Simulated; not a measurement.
# Preparing Cs2HfF6 (P-3m1) as a host crystal, part 2 of 2

Before any defect goes in: Cs2HfF6 (P-3m1) at rest, and how it screens a charge.

Plane-wave PAW DFT, r2SCAN; relaxation of the host's cell and atoms (the session's first sound run).

So far. Step 3 (Dielectric tensors of the host): The principal values of the electronic dielectric tensor are 2.28, 2.36 and 2.36. The principal values of the static dielectric tensor are 9.23, 9.23 and 9.70.

## (4) Defect free supercell relaxed in its symmetry

This cell, the one that will hold the defects, is built from the relaxed host. Its coarser k-points can move the atoms a little, so it is relaxed from the symmetric sites, as the reference for the test of stability.

This step: plane-wave PAW DFT, r2SCAN; relaxation of the defect-free supercell in its symmetry.

System of this step: Cs2HfF6 (P-3m1). The cell holds 216 atoms: 48 Cs, 24 Hf and 144 F. Cell: a = 16.196 Å, b = 16.196 Å, c = 19.146 Å, α = 66.8°, β = 66.8°, γ = 86.1°.

Contents of pristine.symmetric/input.yaml:

```yaml
crystal:
  lattice:
    - [-6.3819662152, 11.0538897369, 9.968812356]
    - [12.7639324304, 0.0, 9.968812356]
    - [9.5729493228, 16.5808346053, 0.0]
  atoms:
    - { symbol: Cs, position: [0.0075470536, 0.3408803868, 0.2171908532] }
    - { symbol: Cs, position: [0.2575470536, 0.0908803868, 0.0505241865] }
    - { symbol: Cs, position: [0.2424529464, 0.4091196132, 0.2828091468] }
    - { symbol: Cs, position: [0.4924529464, 0.1591196132, 0.1161424801] }
    - { symbol: Hf, position: [0.0, 0.0, 0.0] }
    - { symbol: Hf, position: [0.25, 0.25, 0.1666666667] }
    - { symbol: F, position: [0.0201538634, 0.3687987586, 0.0370157927] }
    - { symbol: F, position: [0.2701538634, 0.1187987586, 0.2036824593] }
    - { symbol: F, position: [0.1566375348, 0.2323150872, 0.1280049069] }
    - { symbol: F, position: [0.4066375348, 0.4823150872, 0.2946715736] }
    - { symbol: F, position: [0.1566375348, 0.2323150872, 0.2793600117] }
    - { symbol: F, position: [0.4066375348, 0.4823150872, 0.1126933451] }
    - { symbol: F, position: [0.2298461366, 0.3812012414, 0.129650874] }
    - { symbol: F, position: [0.4798461366, 0.1312012414, 0.2963175407] }
    - { symbol: F, position: [0.0933624652, 0.0176849128, 0.0386617597] }
    - { symbol: F, position: [0.3433624652, 0.2676849128, 0.2053284264] }
    - { symbol: F, position: [0.0933624652, 0.0176849128, 0.2206399883] }
    - { symbol: F, position: [0.3433624652, 0.2676849128, 0.0539733216] }
    - { symbol: Cs, position: [0.0075470536, 0.3408803868, 0.5505241865] }
    - { symbol: Cs, position: [0.2575470536, 0.0908803868, 0.3838575199] }
    - { symbol: Cs, position: [0.2424529464, 0.4091196132, 0.6161424801] }
    - { symbol: Cs, position: [0.4924529464, 0.1591196132, 0.4494758135] }
    - { symbol: Hf, position: [0.0, 0.0, 0.3333333333] }
    - { symbol: Hf, position: [0.25, 0.25, 0.5] }
    - { symbol: F, position: [0.0201538634, 0.3687987586, 0.370349126] }
    - { symbol: F, position: [0.2701538634, 0.1187987586, 0.5370157927] }
    - { symbol: F, position: [0.1566375348, 0.2323150872, 0.4613382403] }
    - { symbol: F, position: [0.4066375348, 0.4823150872, 0.6280049069] }
    - { symbol: F, position: [0.1566375348, 0.2323150872, 0.6126933451] }
    - { symbol: F, position: [0.4066375348, 0.4823150872, 0.4460266784] }
[... 180 atom lines left out ...]
    - { symbol: F, position: [0.7298461366, 0.8812012414, 0.7963175407] }
    - { symbol: F, position: [0.9798461366, 0.6312012414, 0.9629842073] }
    - { symbol: F, position: [0.5933624652, 0.5176849128, 0.7053284264] }
    - { symbol: F, position: [0.8433624652, 0.7676849128, 0.8719950931] }
    - { symbol: F, position: [0.5933624652, 0.5176849128, 0.8873066549] }
    - { symbol: F, position: [0.8433624652, 0.7676849128, 0.7206399883] }
basis:
  ecutwfc: 500
  xc_grid: 2
hamiltonian:
  xc: r2scan
kpoints:
  mp_grid: { grid: [1, 1, 1] }
scf:
  occupations: { method: fermi_dirac, width: 0.01 }
  max_iter: 100
  lower_state_search: "off"
output:
  forces: true
relax:
  f_tol: 0.015
  max_steps: 60
  escape_saddle: false
checkpoint:
  write: "../pristine.symmetric.run"
  compress: false
  write_wavefunctions: false
  write_every: 100000
```

Started as:

```console
$ dft run input.yaml --threads 32 --pin off --max-ram 84787MiB --backend cuda --events-out ev --progress --plain --runs-dir out --max-vram 78GiB
```

Numbers of over 12 decimals in the logs are rounded to 6 here.

Log:

```text
[...]
device memory: the entry about to start is reckoned to put 16.8 GiB on a device that reports 166.4 GiB free (of which the cap on the GPU budget leaves the run 78.0 GiB)
GPU FFT provider: cuFFT
GPU libraries: cuBLAS 13.8.1, cuFFT 12.4.0, cuSOLVER 12.3.2
GPU matrix products: emulated (plane waves: as basis.precision tells), large ones in fixed point in workspaces of 1.00 GiB
Crystal: 216 atoms, lattice volume = 4219.532 Å³
Basis set: ecut = 500 eV, 107169 PW (Γ), exchange–correlation on 240×240×288 points (8 copies of the dense FFT grid, shifted against one another)
Bands: 1248, of which v1, the nominal top of the filled ones, is band 1032 counted from 1 (1031 counted from 0)
Symmetry: 48 space group operations
[...]
k-points: 1
[...]
GPU buffer pool allocated for 2073600 grid points (all kernels)
GPU transforms: local potential and band sums: pruned to the plane-wave sphere, on 120×120×144
[...]
SCF iter   1: F=-767506.699598 eV  HF=-767505.866298 eV  |Δ(HF+E_count)|=         —  Δρ=8.09e-3  dr2=2.71e0  dr2_τ=6.61e0  Hψ=4521
[...]
SCF iter   7: F=-767508.269206 eV  HF=-767508.269205 eV  |Δ(HF+E_count)|=   1.75e-5  Δρ=7.05e-6  dr2=1.99e-6  dr2_τ=2.03e-7  Hψ=3283
SCF 1 converged in 7 iterations: F = -767508.269206 eV  dr2 = 1.99e-6
[...]
relax step   1: F+E_penalty+E_count = -767508.26920588 eV  Δ(F+E_penalty+E_count) = +0.000e0 eV  max|allowed force component| = 1.087e-3 eV/Å  Δτ_max = 0.0000 Å  (7 SCF iters, dr2 threshold 5.63e-6 eV, accepted)
[...]
SCF iter   4: F=-767508.269207 eV  HF=-767508.269207 eV  |Δ(HF+E_count)|=   2.99e-7  Δρ=3.34e-7  dr2=5.85e-9  dr2_τ=5.76e-10  Hψ=3382
SCF 2 converged in 4 iterations: F = -767508.269207 eV  dr2 = 5.85e-9
relax step   2: F+E_penalty+E_count = -767508.26920688 eV  Δ(F+E_penalty+E_count) = -1.006e-6 eV  max|allowed force component| = 1.098e-3 eV/Å  Δτ_max = 0.0000 Å  (4 SCF iters, accepted)
[...]
SCF iter   2: F=-767508.269207 eV  HF=-767508.269207 eV  |Δ(HF+E_count)|=  5.82e-10  Δρ=2.26e-7  dr2=2.84e-9  dr2_τ=9.47e-11  Hψ=2452
SCF 3 converged in 2 iterations: F = -767508.269207 eV  dr2 = 2.84e-9
SCF converged after 2 iterations
Free energy (F): -767508.269207 eV
[...]
Internal energy: -767508.269207 eV  (E = F + TS)
E sigma→0 (E₀):  -767508.269207 eV
Fermi energy:    6.024078 eV
[...]
--- Forces (eV/Å), atoms counted from 1 ---
  atom   1  Cs     0.00036099    -0.00011182     0.00035501
  atom   2  Cs     0.00036099    -0.00011182     0.00035501
  atom   3  Cs    -0.00036099     0.00011182    -0.00035501
  atom   4  Cs    -0.00036099     0.00011182    -0.00035501
  atom   5  Hf     0.00000000    -0.00000000     0.00000000
  atom   6  Hf    -0.00000000    -0.00000000     0.00000000
  [... 210 more lines of this table ...]
  max |Σ_I F_I| component: 6.83e-18 eV/Å
--- Relaxed structure (2 steps of the walk, 2 accepted, 0 SCFs on fresh bases) ---
  F+E_penalty+E_count = -767508.26920688 eV   max|allowed force component| = 1.098e-3 eV/Å
  atoms:
    - { symbol: Cs, position: [0.007547, 0.3408803868, 0.217191] }
    - { symbol: Cs, position: [0.2575470536, 0.090880, 0.050524] }
    - { symbol: Cs, position: [0.242453, 0.409120, 0.282809] }
    - { symbol: Cs, position: [0.492453, 0.159120, 0.116142] }
    - { symbol: Hf, position: [0.0, 0.0, 0.0] }
    - { symbol: Hf, position: [0.250000, 0.250000, 0.166667] }
  [... 210 more lines of this table ...]
```

Wall time 7.1 s (1 × NVIDIA GB200 with 32 threads of Arm Neoverse V2, shared host); peak memory 2.2 GiB; 22 s of CPU time.

No atom moved by 0.005 Å in the relaxation.

## (5) Defect free supercell relaxed from displaced atoms

This step: plane-wave PAW DFT, r2SCAN; relaxation of the defect-free supercell from random displacements, a test of the host's stability.

pristine.rattled/input.yaml, as its differences from pristine.symmetric/input.yaml of step 4:

```diff
@@ -58,6 +58,6 @@
   f_tol: 0.015
-  max_steps: 60
-  escape_saddle: false
+  max_steps: 120
+  random_displacement: { amplitude: 0.06, seed: 68 }
 checkpoint:
-  write: "../pristine.symmetric.run"
+  write: "../pristine.rattled.run"
   compress: false
```

Log:

```text
[...]
GPU FFT provider: cuFFT
GPU libraries: cuBLAS 13.8.1, cuFFT 12.4.0, cuSOLVER 12.3.2
[...]
Crystal: 216 atoms, lattice volume = 4219.532 Å³
Basis set: ecut = 500 eV, 107169 PW (Γ), exchange–correlation on 240×240×288 points (8 copies of the dense FFT grid, shifted against one another)
Bands: 1248, of which v1, the nominal top of the filled ones, is band 1032 counted from 1 (1031 counted from 0)
Symmetry: 1 space group operations
k-points: 1
[...]
GPU buffer pool allocated for 2073600 grid points (all kernels)
[...]
SCF iter   1: F=-767503.351906 eV  HF=-767502.449552 eV  |Δ(HF+E_count)|=         —  Δρ=7.98e-3  dr2=2.64e0  dr2_τ=6.64e0  Hψ=4661
[...]
SCF iter   8: F=-767504.856023 eV  HF=-767504.856024 eV  |Δ(HF+E_count)|=   5.05e-7  Δρ=8.59e-6  dr2=2.13e-6  dr2_τ=2.53e-7  Hψ=3463
SCF 1 converged in 8 iterations: F = -767504.856023 eV  dr2 = 2.13e-6
[...]
relax step   1: F+E_penalty+E_count = -767504.85602319 eV  Δ(F+E_penalty+E_count) = +0.000e0 eV  max|allowed force component| = 2.612e0 eV/Å  Δτ_max = 0.0000 Å  (8 SCF iters, dr2 threshold 5.63e-6 eV, accepted)
[...]
relax step   2: F+E_penalty+E_count = -767507.52457614 eV  Δ(F+E_penalty+E_count) = -2.669e0 eV  max|allowed force component| = 8.558e-1 eV/Å  Δτ_max = 0.1949 Å  (7 SCF iters, dr2 threshold 1.00e-4 eV, accepted)
relax step   3: F+E_penalty+E_count = -767508.25992682 eV  Δ(F+E_penalty+E_count) = -7.354e-1 eV  max|allowed force component| = 5.735e-2 eV/Å  Δτ_max = 0.1490 Å  (8 SCF iters, dr2 threshold 4.58e-5 eV, accepted)
SCF iter   1: F=-767508.221128 eV  HF=-767508.118642 eV  |Δ(HF+E_count)|=         —  Δρ=1.78e-3  dr2=7.34e-2  dr2_τ=8.88e-1  Hψ=2410
[...]
SCF iter   8: F=-767508.268962 eV  HF=-767508.268962 eV  |Δ(HF+E_count)|=   2.74e-7  Δρ=1.16e-6  dr2=3.22e-8  dr2_τ=2.99e-9  Hψ=4141
SCF 4 converged in 8 iterations: F = -767508.268962 eV  dr2 = 3.22e-8
relax step   4: F+E_penalty+E_count = -767508.26896242 eV  Δ(F+E_penalty+E_count) = -9.036e-3 eV  max|allowed force component| = 6.009e-3 eV/Å  Δτ_max = 0.0219 Å  (8 SCF iters, accepted)
[...]
SCF iter   2: F=-767508.268962 eV  HF=-767508.268962 eV  |Δ(HF+E_count)|=   7.92e-9  Δρ=5.96e-7  dr2=1.14e-8  dr2_τ=7.05e-10  Hψ=2733
SCF 5 converged in 2 iterations: F = -767508.268962 eV  dr2 = 1.14e-8
SCF converged after 2 iterations
Free energy (F): -767508.268962 eV
[...]
Internal energy: -767508.268962 eV  (E = F + TS)
E sigma→0 (E₀):  -767508.268962 eV
Fermi energy:    6.024275 eV
[...]
--- Forces (eV/Å), atoms counted from 1 ---
  atom   1  Cs    -0.00062460    -0.00099964    -0.00072847
  atom   2  Cs    -0.00079644    -0.00078997     0.00019537
  atom   3  Cs     0.00092136    -0.00063412     0.00117806
  atom   4  Cs     0.00031323    -0.00118588    -0.00068703
  atom   5  Hf    -0.00078415    -0.00367112     0.00191641
  atom   6  Hf    -0.00050757    -0.00292635    -0.00032865
  [... 210 more lines of this table ...]
  max |Σ_I F_I| component: 2.72e-3 eV/Å
--- Relaxed structure (4 steps of the walk, 4 accepted, 0 SCFs on fresh bases) ---
  F+E_penalty+E_count = -767508.26896242 eV   max|allowed force component| = 6.009e-3 eV/Å
  atoms:
    - { symbol: Cs, position: [0.007667, 0.340852, 0.217281] }
    - { symbol: Cs, position: [0.257625, 0.090829, 0.050618] }
    - { symbol: Cs, position: [0.242501, 0.408955, 0.282893] }
    - { symbol: Cs, position: [0.492610, 0.159136, 0.116220] }
    - { symbol: Hf, position: [8.380318666040973e-5, 6.522973802612624e-5, 3.461207129252842e-5] }
    - { symbol: Hf, position: [0.250157, 0.250011, 0.166656] }
  [... 210 more lines of this table ...]
```

Run time: 16 s. Hardware: 1 × NVIDIA GB200 with 32 threads; peak memory 2.2 GiB; 46 s of CPU time.

The steps of the relaxation:

| step | energy less that of the first step (eV) | largest force component (eV/Å) |
| --- | --- | --- |
| 1 | 0.0000 | 2.6117 |
| 2 | -2.6686 | 0.8558 |
| 3 | -3.4039 | 0.0573 |
| 4 | -3.4129 | 0.0060 |

The relaxation ends 16 meV an atom lower than the displaced start, with a largest force component of 0.0060 eV/Å.

## (6) What came out

```
primitive cell vectors, lengths                                      : 6.382, 6.382, 4.984 Å
electronic dielectric constant                                       : principal values (2.28, 2.36, 2.36)
static dielectric constant                                           : principal values (9.23, 9.23, 9.70)
gap on the k-mesh of the response run (PBEsol)                       : 7.34 eV
supercell relaxed in its symmetry less the displaced and relaxed one : 0.000 eV
```

What this shows: Step 5: The energy fell by 3.413 eV from the randomly displaced start; against the sites as typed, F81 ends farthest off, by 0.01 Å. The displaced cell ends within 0.01 eV of the symmetric one relaxed in its symmetry, so no lower structure shows in this supercell. The k-mesh can miss the band edges, so this gap is an upper bound at this level. All at zero temperature.

[Logs are printed without paths, hosts, clocks, repeated set-up lines and the standing remarks that a program may print on its own settings, such as how far it seeks lower states.]

[Hosts, paths, dates, database ids (printed as entryN), source tags and the programs' standing remarks are cut or masked in the printed files.]

[Runs of the host that timed out are not shown.]

[For some hosts the program warned that the k-mesh of the response run may be too coarse for force constants and the static dielectric constant; such warnings are not always shown.]
